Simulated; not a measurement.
Relaxing a frame of liquid calcium in ammonia from 230 K (185 atoms). The cell holds 185 atoms: 45 N, 135 H and 5 Ca. Its edges and angles: a = 13.449 Å, b = 13.449 Å, c = 13.449 Å, α = 90.0°, β = 90.0°, γ = 90.0°. 45 NH3, 5 Ca placed at random, at 0.66 g/cm^3; overlaps pushed apart, then 10 ps at 330 K with divalent ions of Li, Roberts, Chakravorty and Merz (J. Chem. Theory Comput. 9, 2733 (2013)); MMFF94 bonds, angles, torsions, charges and radii (Halgren, J. Comput. Chem. 17, 490 (1996)) in harmonic and 12-6 forms; charges of ions scaled by 0.5. Snapshot after 20 ps at 230 K and fixed volume. The calculation used Kohn-Sham DFT, PBE, PAW (set soft_2), plane waves, with cutoff 420 eV, 1×1×1 k-mesh, Gaussian occupations, smearing width 0.05 eV, threads 4, outputs asked (dos, eigenvalues, forces, populations, stress), repeats 1×1×1 in one of its runs. The energy change in the relaxation is -100.7 meV/atom and the r.m.s. displacement is 2.016 Å. The largest displacement is 4.744 Å. The wall time of the 2 DFT runs is 46 min. It took 2 runs, 46 min in all on 4 threads of Arm Neoverse V2, shared host (the runs of this entry). Relaxation lowers the energy by 101 meV/atom and moves atoms by 2.0 Å r.m.s. Displacements are taken in the final cell, so they leave out its strain. By the final cutoffs 1 of 161 bonded pairs parted and 4 joined. The functional lacks dispersion, which holds such a cell together, so the relaxed volume is likely too large. The relaxation stopped at its limit, so this isn't yet a minimum. The cell grew by 2.3 % in volume. One k-point samples the zone, so gaps and level spacings can miss the band edges. The pressure of 1.9 GPa is that of one thermal frame at a volume set beforehand, without the kinetic term and with the strain of bonds inside molecules. Only the Γ point is sampled, in a cell whose shortest periodic width is 13 Å, which is coarse for a cell with partly filled levels.

[Hosts, paths, dates, database ids (printed as entryN), source tags and the programs' standing remarks are cut or masked in the printed files.]

[The MMFF94 radii named for the starting cell were scaled by 0.96; in molecules described by MMFF94, hydrogen bound to N, O or S took a small fixed 12-6 site in their place.]
